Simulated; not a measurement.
Records of electronic-structure calculations.

### YbAs (Fm-3m): phonon-mediated transition temperature

The structure is cubic, space group Fm-3m (No. 225). Conventional cell: a = 5.806 Å, b = 5.806 Å, c = 5.806 Å, α = 90.00°, β = 90.00°, γ = 90.00°. Yb has 6 As at 2.90 Å nearest. As has 6 Yb at 2.90 Å nearest. Farther neighbours are not listed.

```
Yb As
1.0
     0.00000    2.90277    2.90277
     2.90277    0.00000    2.90277
     2.90277    2.90277    0.00000
Yb As
1 1
Direct
  0.00000 0.00000 0.00000
  0.50000 0.50000 0.50000
```

- method: DFT PBE, scalar-relativistic, plane waves, PAW
- program: unnamed code
- settings of one run: cutoff 420 eV, 12×12×12 k-mesh, Methfessel-Paxton occupations, smearing width 0.2 eV, 16×16×16 scattering mesh, 4×4×4 q-mesh
- cost: 7 runs, 24 min in all on 4 threads of Arm Neoverse V2, shared host (the runs of this entry)
- notes: By the run’s own test λ is not converged in the fine mesh: it moves by 20 % between the two finest, and by up to 28 % in the other runs. The run’s transport test calls it not converged in the mesh; ρ(300 K) moves by 9 % in the component that moves most. μ* is a typed number, phonons are harmonic, and spin fluctuations are left out; with λ this near or under μ*(1 + 0.62 λ), the formulas give Tc only to its order of magnitude, or none.
- meshes: q 4×4×4, k 12×12×12, scattering 16×16×16
- coupling constant λ: 0.164
- log mean phonon energy ħω_log: 12.4 meV

In the last run (PBE, q 4×4×4, k 12×12×12, scattering 16×16×16), with λ = 0.16 and ħω_log = 12.4 meV, Tc at μ* = 0.13 is under 1 mK by the formulas. In that run Allen and Dynes's formula gives no transition above 0.05 K at μ* = 0.10 or more.

[Logs are printed without paths, hosts, clocks, repeated set-up lines and the standing remarks that a program may print on its own settings, such as how far it seeks lower states.]

[Hosts, paths, dates, database ids (printed as entryN), source tags and the programs' standing remarks are cut or masked in the printed files.]
